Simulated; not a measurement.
Computed results, one entry a study.

## ScOs2 (P6_3/mmc): Migdal–Eliashberg transition temperature

Symmetry: P6_3/mmc, No. 194, hexagonal system. Conventional cell: a = 5.146 Å, b = 5.146 Å, c = 8.515 Å, α = 90.00°, β = 90.00°, γ = 120.00°. Nearest to Sc lie 12 Os at 3.01 to 3.05 Å and 4 Sc at 3.13 to 3.18 Å. Nearest to Os lie 6 Os at 2.48 to 2.67 Å and 6 Sc at 3.01 to 3.05 Å. Os has 6 Os at 2.63 Å and 6 Sc at 3.02 Å nearest. Farther neighbours are not listed.

```yaml
method: DFT PBEsol, scalar-relativistic, plane waves, PAW; PAW set soft_1
program: unnamed code
settings_of_one_run: cutoff 420 eV, 6×6×3 k-mesh, Methfessel-Paxton occupations, smearing width 0.2 eV, 8×8×8 scattering mesh, 3×3×1 q-mesh, PAW set soft 1
cost: 6 runs, 29 min in all on 8 threads of Arm Neoverse V2, shared host (the runs of this entry)
notes: The q mesh has one point along an axis, so branches along it are rough. No spin–orbit coupling, which matters for Os. By the run’s own test λ is not converged in the fine mesh: it moves by 153 % between the two finest. The run’s transport test calls it not converged in the mesh; ρ(300 K) moves by 6 % in the component that moves most. These meshes are coarse. μ* is a typed number, phonons are harmonic, and spin fluctuations are left out; at μ* = 0.13 McMillan’s formula turns 1 % in λ into about 2.0 % in Tc.
meshes: q 3×3×1, k 6×6×3, scattering 8×8×8
coupling_constant_lambda: 0.890
log_mean_phonon_energy_omega_log: 13.6 meV
allen_dynes_tc_at_mu_star_0p1: 9.57 K
allen_dynes_tc_at_mu_star_0p13: 7.94 K
anisotropic_eliashberg_tc_at_mu_star_0p1: 10.8 K
anisotropic_eliashberg_tc_at_mu_star_0p13: 8.95 K
```

In the last run (PBEsol, q 3×3×1, k 6×6×3, scattering 8×8×8), with λ = 0.89 and ħω_log = 13.6 meV, Tc at μ* = 0.13 is 7.6 K by McMillan's formula, 7.9 K by Allen and Dynes's and 8.9 K by the anisotropic Eliashberg equations. Allen and Dynes's formula meets the measured 5.36 K at μ* near 0.18.

[Logs are printed without paths, hosts, clocks, repeated set-up lines and the standing remarks that a program may print on its own settings, such as how far it seeks lower states.]

[Hosts, paths, dates, database ids (printed as entryN), source tags and the programs' standing remarks are cut or masked in the printed files.]
